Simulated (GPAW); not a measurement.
Entries from a set of simulations; values are calculated unless marked as measured.

```
Ga K-edge XANES of LaGaO3 (R-3c)
1.0
     2.77145    1.60010    4.47760
    -2.77145    1.60010    4.47760
     0.00000   -3.20019    4.47760
La Ga O
2 2 6
Direct
  0.75000 0.75000 0.75000
  0.25000 0.25000 0.25000
  0.50000 0.50000 0.50000
  0.00000 0.00000 0.00000
  0.30480 0.75000 0.19520
  0.75000 0.19520 0.30480
  0.19520 0.30480 0.75000
  0.69520 0.25000 0.80480
  0.25000 0.80480 0.69520
  0.80480 0.69520 0.25000
# method: X-ray absorption from dipole matrix elements to empty bands, plane-wave PAW LDA (and 1 further level or step)
# program: GPAW 26.7.0
# settings of one run: absorber element Ga, edge K, core hole FCH, cutoff 500 eV, 4×4×4 k-mesh, smearing width 0.02 eV, charge keyword 0 e, hole distance 5.504 Å, k mesh spectrum 4×4×4, empty bands 84, core width tabulated 1.82 eV
# cost: 4 runs, 6.8 min in all on 4 MPI ranks of Intel Xeon Platinum 8488C (Sapphire Rapids), shared host (the runs of this entry)
# notes: The script folds with a Gaussian, whereas the core hole’s own line is a Lorentzian, so the onset is too steep and the first peak too high. The holes are only 5.5 Å apart, so the shape is probably not converged with cell size; no larger cell was run here. The mesh is coarse (0.35 Å⁻¹ between points), so small maxima may be mesh ripples. The structure is a published determination, not relaxed.
# absorber and edge: Ga K, atom 3 of the ground-state input (counted from 1)
# surroundings: 6 O at 1.98 Å (octahedral, site symmetry -3)
# highest intensity below 24 eV: 8.6 eV above the zero, height 4.02
```

[Logs are printed without paths, hosts, clocks, repeated set-up lines and the standing remarks that a program may print on its own settings, such as how far it seeks lower states.]

[Hosts, paths, dates, database ids (printed as entryN), source tags and the programs' standing remarks are cut or masked in the printed files.]

[Lists of maxima count a maximum above −3 eV only where it reaches 4 % of the highest in the window and stands out from its surroundings by 2 % of it (1.5 % where it reaches 55 %); shoulders and weaker maxima are passed over, and of the rest the first, up to two pre-edge ones and the few strongest are named.]
